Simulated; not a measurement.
# Pb_B (0) in a 54-atom cell of BP (F-43m), part 2 of 2

Wanted: the geometry of Pb_B at charge 0 in BP (F-43m), and the states that it brings. We take a cell of 54 host atoms with 1 B taken out and 1 Pb put in.

Plane-wave PAW DFT, r2SCAN; relaxation and single points of a defect supercell.

So far: Set-up; Relaxing the atoms, r2SCAN.

### Step 3. Levels and charges at this geometry

Level of this step: plane-wave PAW DFT, r2SCAN; single point of a neutral defect supercell on the structure relaxed with r2SCAN; PAW set soft_1.

This run also reports how far each state near the gap is spread, and the spin density at the nuclei.

Contents of q0_M1.point/input.yaml:

```yaml
crystal:
  checkpoint: "../q0_M1.relax.run"
  host: checkpoint
basis:
  ecutwfc: 500
  xc_grid: 2
hamiltonian:
  xc: r2scan
  pseudopotentials: { kind: paw, paw: { folder: soft_1 } }
kpoints:
  mp_grid: { grid: [2, 2, 2], shift: [0.5, 0.5, 0.5] }
magnetization:
  spin_polarized: true
  initial_magnetization: 1
  spin_locking: { lock_magnetization: hard }
scf:
  occupations: { method: fixed }
  max_iter: 60
output:
  forces: true
  eigenvalues: true
  charged_corrections:
    epsilon: 9.31
    static_epsilon: 9.42
    defect_position: [0.666667, 0.333333, 0.666667]
  eigenstates: { localisation: true }
  populations: true
  efg: {}
  band_densities: [{ bands: [v1, v1] }, { bands: [c1, c1] }]
  write_density: true
  write_potential: true
  volumetric_format: npy
  elf: true
checkpoint:
  read: "../q0_M1.relax.run"
  write: "../q0_M1.point.run"
  compress: false
  write_wavefunctions: false
  write_every: 100000
```

Launch:

```console
dft run input.yaml --threads 4 --pin off --max-ram 7536MiB --backend cpu --events-out ev --progress --plain --runs-dir out
```

Numbers of over 12 decimals in the logs are rounded to 6 here.

What it wrote:

```text
[...]
Warning: at least one further symmetry operation maps every atom of the structure, as the run holds it, onto an atom to within 3.61e-5 (fractional), and is not used: no operation is sought that the atoms, as the run holds them, miss by more than 2.00e-5, [...]
[...]
crystal.checkpoint: the structure is that of <dir>, a `relax` run, at its step 7: its result, under r2scan at a charge of 0 e; 54 atoms read, 0 with a starting moment; crystal.structure_sha256 for this input is
Pb: output.efg is read without spin–orbit coupling, which moves field gradients at and beside such atoms by some per cent and up to a factor of two; PAW files take it under magnetization.noncollinear and magnetization.spin_orbit
[...]
Crystal: 54 atoms, lattice volume = 630.129 Å³
Basis set: ecut = 500 eV, 16049 PW (Γ), exchange–correlation on 144×144×144 points (8 copies of the dense FFT grid, shifted against one another)
Bands: 168, of which v1, the nominal top of the filled ones, is band 114 counted from 1 (113 counted from 0)
Symmetry: 1 space group operations
[...]
k-points: 4 of 8 (time reversal used)
[...]
Stability of the state it starts from, as read at its close in the collinear treatment: not read, because the mixer in use, unlike msr1, does not test its closes by its own steps (another_mixer); its run was given moments
Starting moments: Σ|m| = 1 μB on 54 of 54 sites; this step starts from the density that it was given
[...]
SCF iter   1: F=—  HF=-36509.360406 eV  |F-HF|=—  |Δ(HF+E_count)|=         —  Δρ=4.01e-7 (↑4.01e-7 ↓4.01e-7)  dr2=4.60e-9  dr2_τ=1.76e-11  dr2_m=4.09e-12  M=1.000 μB ∫|m|=1.061 μB  β_m=1.20  ethr=6.47e-12  ⟨swp⟩=3.9  Hψ=3185  notcnv=0
[...]
SCF iter   2: F=-36509.360406 eV  HF=-36509.360406 eV  |F-HF|=7.42e-10  |Δ(HF+E_count)|=  5.89e-10  Δρ=3.10e-7 (↑3.10e-7 ↓3.08e-7)  dr2=2.68e-9  dr2_τ=1.03e-11  dr2_m=4.93e-13  M=1.000 μB ∫|m|=1.061 μB  ethr=2.03e-12  ⟨swp⟩=8.4  Hψ=6069  notcnv=0
SCF 1 converged in 2 iterations: F = -36509.360406 eV  dr2 = 2.68e-9
[...]
this state was not tested for a lower state beside it, because the mixer in use, unlike msr1, does not test its closes by its own steps (another_mixer; see scf.mixing.algorithm and scf.lower_state_search)
SCF converged after 2 iterations
Magnetization: 1.0000 μB (114.0000 up, 113.0000 down)
Absolute magnetization: 1.0512 μB (∫|ρ↑−ρ↓|, with the PAW one-centre terms)
[...]
Per-site moments (μB) at R_I (Å): [(0.00499782, 0.808507), (0.00448415, 0.789364), (0.00534271, 0.808777), [... 51 left out ...]
Free energy (F): -36509.360406 eV
[...]
Internal energy: -36509.360406 eV  (E = F + TS)
E sigma→0 (E₀):  -36509.360406 eV
Fermi energy:    11.152035 (↑ 11.152035, ↓ 9.779181) eV
[...]
--- Forces (eV/Å), atoms counted from 1 ---
  atom   1  B     -0.00207943     0.00451831     0.00004955
  atom   2  P     -0.00014578    -0.00213018    -0.00100269
  [... 8 atoms left out ...]
  atom  11  B     -0.00114218     0.00084220     0.00067275
  [... 10 atoms left out ...]
  atom  22  P     -0.00053731    -0.00121274    -0.00056681
  [... 1 atom left out ...]
  atom  24  P     -0.00050754    -0.00313835     0.00027516
  atom  25  B     -0.00146597     0.00517809    -0.00047778
  [... 2 atoms left out ...]
  atom  28  P     -0.00429730     0.00371835    -0.00324408
  [... 8 atoms left out ...]
  atom  37  B     -0.00004817    -0.00023147    -0.00064306
  [... 2 atoms left out ...]
  atom  40  P      0.00013985    -0.00204419    -0.00301879
  [... 2 atoms left out ...]
  atom  43  B     -0.00156529     0.00067030    -0.00143217
  [... 3 atoms left out ...]
  atom  47  Pb     0.00186324    -0.00053637     0.00083080
  [... 5 atoms left out ...]
  atom  53  B     -0.00058265    -0.00089152    -0.00006658
  [... 1 atom left out ...]
  max |Σ_I F_I| component: 2.78e-3 eV/Å
--- PAW observables at the nuclei: V_zz in 10²¹ V/m², potentials from the cell's mean, atoms counted from 1 ---
  [... 20 lines on atoms farther from the defect left out ...]
  atom  11  B  V_zz =    -0.327889   η = 0.6128   by run symmetry: allowed
            electrostatic potential = -326.726391 V   contact ρ = 485.121903 e/Å³   contact ρ_s (e/Å³): all electrons +0.127562, valence +0.118762
  [... 20 lines on atoms farther from the defect left out ...]
  atom  22  P  V_zz =    +1.641667   η = 0.0008   by run symmetry: allowed
[...]
atom  24  P  V_zz =    +1.185736   η = 0.1433   by run symmetry: allowed
[...]
atom  25  B  V_zz =    -0.363562   η = 0.3762   by run symmetry: allowed
[...]
atom  28  P  V_zz =    +1.187949   η = 0.1444   by run symmetry: allowed
[...]
atom  37  B  V_zz =    -0.364023   η = 0.3723   by run symmetry: allowed
[...]
atom  40  P  V_zz =    +1.187600   η = 0.1424   by run symmetry: allowed
[...]
atom  43  B  V_zz =    -0.327791   η = 0.6133   by run symmetry: allowed
[...]
atom  47  Pb V_zz =    +1.928214   η = 0.0135   by run symmetry: allowed
[...]
atom  53  B  V_zz =    -0.328147   η = 0.6138   by run symmetry: allowed
[...]
--- Band table (eV; the first three rows and the last of 8) ---
[...]
[... further k-points left out ...]
--- Löwdin populations: 54 sites ---
  site symbol       q [e]    m [muB]
     0      B      3.6442     0.0133
     1      P      4.2680     0.0123
  [... 8 atoms left out ...]
    10      B      3.6648     0.0181
  [... 10 atoms left out ...]
    21      P      4.4515     0.0535
  [... 1 atom left out ...]
    23      P      4.4581     0.0534
    24      B      3.6621     0.0111
  [... 2 atoms left out ...]
    27      P      4.4581     0.0535
  [... 8 atoms left out ...]
    36      B      3.6621     0.0111
  [... 2 atoms left out ...]
    39      P      4.4581     0.0535
  [... 2 atoms left out ...]
    42      B      3.6648     0.0181
  [... 3 atoms left out ...]
    46     Pb     13.5309     0.0507
  [... 5 atoms left out ...]
    52      B      3.6648     0.0181
  [... 1 atom left out ...]
  spilling = 0.008984 (of n_electrons = 227.000000)
--- Band densities, each state counted as filled ---
  window                                       electrons  max residual (eV)  cut levels
  bands: [v1, v1]                    1.000000 + 1.000000             3.6e-5           0
  bands: [c1, c1]                    1.000000 + 1.000000             3.1e-4           2
```

Run time: 32 s. Hardware: 4 threads of Intel Xeon Platinum 8559C (Emerald Rapids), shared host; peak memory 3.1 GiB.

From eigenstates.tsv, first k-point; energies on the run's zero. The participation number counts the atoms that a state is spread over, of 54; bands count from 0.

```csv
spin,band,energy (eV),occupation,participation,largest share on,share
down,107,8.354,1.00,44.6,P30,0.04
down,108,8.854,1.00,37.4,P28,0.07
down,109,8.855,1.00,37.4,P40,0.07
down,110,8.988,1.00,29.4,P22,0.09
down,111,9.779,1.00,29.9,P28,0.08
down,112,9.779,1.00,29.9,P40,0.09
down,113,11.239,0.00,42.2,Pb47,0.05
down,114,11.543,0.00,51.4,P32,0.03
down,115,11.543,0.00,51.4,P16,0.03
down,116,11.832,0.00,50.3,P52,0.03
down,117,11.832,0.00,50.3,P36,0.03
up,108,8.828,1.00,37.4,P28,0.07
up,109,8.828,1.00,37.4,P40,0.07
up,110,8.950,1.00,31.1,P22,0.09
up,111,9.751,1.00,31.2,P28,0.08
up,112,9.751,1.00,31.2,P40,0.09
up,113,11.092,1.00,38.1,Pb47,0.06
up,114,11.498,0.00,50.6,P32,0.03
up,115,11.498,0.00,50.6,P16,0.03
up,116,11.795,0.00,50.5,P52,0.03
up,117,11.795,0.00,50.5,P20,0.03
up,118,11.839,0.00,44.4,P22,0.04
```

Under r2SCAN at the first k-point of a 2×2×2 shifted mesh, the highest filled state is spin up, spread over 38 of 54 atoms, and the lowest empty one, 0.15 eV above it, is spin down, spread over 42 of 54 atoms.

Valence electrons by atom (Löwdin), nearest atoms first, with the excess over far atoms of the same element, which can also hold differences between inequivalent host sites (the log counts sites from 0):

```csv
atom,distance from the centre (Å),electrons,excess
Pb47,0.01,13.531,-
P24,2.35,4.458,0.173
P28,2.35,4.458,0.173
P40,2.36,4.458,0.173
P22,2.36,4.452,0.167
B43,3.26,3.665,0.025
B53,3.26,3.665,0.025
B11,3.26,3.665,0.025
```

The atoms' spheres hold 0.30 of the 1 μB, none over 0.03 μB.

Isotropic hyperfine couplings from the contact spin densities (Fermi contact term with core polarisation, no dipolar part), the largest:

| atom | isotope | distance from the centre (Å) | contact spin density (e/Å³) | A (MHz) |
| --- | --- | --- | --- | --- |
| Pb47 | 207Pb | 0.01 | 37.8 | 5315.9 |
| P48 | 31P | 5.89 | 0.218 | 58.5 |
| P24 | 31P | 2.35 | 0.175 | 46.9 |
| P28 | 31P | 2.35 | 0.175 | 46.9 |
| P40 | 31P | 2.36 | 0.175 | 46.9 |
| P16 | 31P | 4.94 | 0.144 | 38.8 |
| P32 | 31P | 4.94 | 0.144 | 38.7 |
| P2 | 31P | 4.94 | 0.144 | 38.7 |
| B21 | 11B | 5.55 | 0.141 | 29.9 |
| P22 | 31P | 2.36 | 0.110 | 29.5 |

Spin density in the ac plane at fractional y = 0.333, through the centre, with atoms of B and Pb within 0.45 Å of it.

Ten even steps from '0' (-2.38 × 1e-2 e/Å³) to '9' (0.90 × 1e-2 e/Å³), each cell a mean:
```
777777777777777777777777777
777778877788888887777778777
777778887778888877777789877
777778887777777667777788877
777777777777777777777778777
777777777777777899988777777
898777777787777985799777777
899777787788777881069877777
799877788778877785149867777
778877788777787778889867887
677778877777778777898767887
677777877777777887777777987
677777777777777788777777887
777777777777777778877777887
777777777887777778887777787
788777777787777787777777777
788777777778777788777777777
778878887777778788877778877
777778887777788877777788887
777777877777777777777778877
777777787777777777777777777
777777788777777789887777777
877777788877777789998777777
787777777777666777888777777
```
Columns run along a (9.6 Å), rows up along c (9.6 Å). Atoms in or near the plane, at fractional coordinates: B at (0.00, 0.00), B at (0.01, 0.33), B at (0.01, 0.67), B at (0.33, 0.01), B at (0.33, 0.33), B at (0.33, 0.67), B at (0.67, 0.00), B at (0.67, 0.33), Pb at (0.67, 0.67).

ELF in the ac plane at fractional y = 0.333, through the centre, with atoms of B and Pb within 0.45 Å of it. It is the smooth field of the valence electrons, not physical close to the nuclei.

Ten even steps from '0' (0.02) to '9' (0.90), each cell a mean:
```
038987995149976896138987995
658996799657886788658996799
755886578754677777545886578
532367777531246776311367777
620026998620024444310026999
741014799730013433332004799
454224554552123421133212554
037756750046433420013334551
128987995148866431002356786
647996799558987753223367789
855786578646876775444367668
642357777523566776333346766
741026998620147887411014788
851003799730015898520002689
553113554443213565443223555
036546751037645650047656751
028987995138987885038987995
548996799648996799648996799
756886478755886478756886578
532467777522357777532367777
620026998510025899620026999
731014899631013699841014799
443213553454434543454213554
037656740048767861037656750
```
Columns run along a (9.6 Å), rows up along c (9.6 Å). Atoms in or near the plane, at fractional coordinates: B at (0.00, 0.00), B at (0.01, 0.33), B at (0.01, 0.67), B at (0.33, 0.01), B at (0.33, 0.33), B at (0.33, 0.67), B at (0.67, 0.00), B at (0.67, 0.33), Pb at (0.67, 0.67).

Valence density in the ac plane at fractional y = 0.333, through the centre, with atoms of B and Pb within 0.45 Å of it. It is the smooth field of the valence electrons, not physical close to the nuclei.

Values in e/Å³, 13 rows by 16 columns, each cell a mean:
```
0.6 0.7 0.6 0.6 0.7 0.6 0.6 0.6 0.5 0.6 0.6 0.6 0.7 0.6 0.6 0.7
0.3 0.3 0.5 0.6 0.6 0.4 0.2 0.3 0.5 0.5 0.4 0.2 0.3 0.5 0.6 0.6
0.3 0.1 0.1 0.4 0.7 0.4 0.1 0.1 0.3 0.7 0.6 0.2 0.1 0.2 0.5 0.6
0.5 0.3 0.2 0.3 0.6 0.6 0.3 0.1 0.4 2.2 4.3 2.0 0.3 0.1 0.3 0.7
0.6 0.7 0.5 0.5 0.7 0.6 0.7 0.4 0.4 1.4 5.3 5.1 1.2 0.4 0.4 0.7
0.5 0.5 0.6 0.6 0.7 0.5 0.5 0.6 0.5 0.5 0.9 1.6 0.9 0.5 0.5 0.6
0.4 0.2 0.2 0.5 0.6 0.3 0.2 0.2 0.5 0.6 0.3 0.2 0.2 0.2 0.5 0.6
0.5 0.2 0.1 0.3 0.7 0.6 0.2 0.1 0.3 0.6 0.6 0.3 0.1 0.1 0.3 0.7
0.6 0.6 0.3 0.4 0.6 0.5 0.6 0.4 0.3 0.6 0.6 0.6 0.4 0.3 0.4 0.7
0.6 0.7 0.7 0.6 0.7 0.6 0.6 0.6 0.6 0.7 0.7 0.6 0.6 0.6 0.6 0.7
0.3 0.2 0.4 0.6 0.6 0.4 0.2 0.3 0.5 0.6 0.5 0.2 0.2 0.4 0.6 0.5
0.3 0.1 0.1 0.4 0.7 0.5 0.2 0.1 0.2 0.6 0.7 0.3 0.1 0.2 0.5 0.7
0.5 0.4 0.2 0.3 0.6 0.6 0.5 0.3 0.4 0.6 0.6 0.5 0.3 0.2 0.4 0.6
```
Columns run along a (9.6 Å), rows up along c (9.6 Å). Atoms in or near the plane, at fractional coordinates: B at (0.00, 0.00), B at (0.01, 0.33), B at (0.01, 0.67), B at (0.33, 0.01), B at (0.33, 0.33), B at (0.33, 0.67), B at (0.67, 0.00), B at (0.67, 0.33), Pb at (0.67, 0.67).

From the caveats of place-levels on the r2SCAN run of this state at a 2×2×2 shifted mesh, each cut to its opening words:

- charge 0 (1 μB): its alignment with the host at atomic sites is doubtful: the mean over the far sites moves by +0.0646 eV from their farther parts to their nearer, more than [...]
- charge 0 (1 μB): flagged: stability check not made

### Step 4. Summary of results

| Quantity | Value |
| --- | --- |
| charge | 0 |
| total moment | 1.00 μB, locked in the input |
| energy gained in the first finished relaxation of this state as set up | 13.44 eV, from the randomly displaced start |
| largest displacement from the ideal sites | 0.40 Å |
| neighbours of Pb47 | P 2.36, P 2.36, P 2.36, P 2.36, B 3.26, B 3.26, B 3.26, B 3.26, B 3.26, B 3.26, B 3.26, B 3.26, B 3.26, B 3.27 Å |
| move of Pb47 off its site | 0.00 Å |
| highest filled state at the first k-point | spin up, spread over 38 of 54 atoms |
| lowest empty state at the first k-point | 0.15 eV above it, spin down, spread over 42 of 54 atoms |

What this shows: At charge 0 the cell relaxes by 13.44 eV from its start (a figure that depends in part on that start) in its first finished relaxation; after the last one (r2SCAN) atoms stand up to 0.40 Å from the ideal sites; at the first k-point the highest filled state is spread over 38 of 54 atoms and the lowest empty one lies 0.15 eV above it. place-levels (r2SCAN) holds charge 0 at 1 μB, and puts (+1/0) at 1.22 eV and (0/−1) at 1.47 eV (with band filling) above the valence top, with a gap of 1.41 eV. The energy fell by 13.445 eV from the randomly displaced start; against the sites as typed, P22 ends farthest off, by 0.40 Å, once the mean shift is taken out. Under r2SCAN the spin or a carrier reads as spread out; as far as it is, those hyperfine couplings shrink as the cell grows and aren't those of a centre alone. Limits: r2SCAN makes the gap too small and tends to spread out bound carriers; spin–orbit coupling, which can matter with heavy atoms, is left out.

[Logs are printed without paths, hosts, clocks, repeated set-up lines and the standing remarks that a program may print on its own settings, such as how far it seeks lower states.]

[Hosts, paths, dates, database ids (printed as entryN), source tags and the programs' standing remarks are cut or masked in the printed files.]

[A defect's name tells the site on which it was built; relaxed atoms can leave that site.]

[For some hosts the program warned that the k-mesh of the response run may be too coarse for force constants and the static dielectric constant; such warnings are not shown here.]
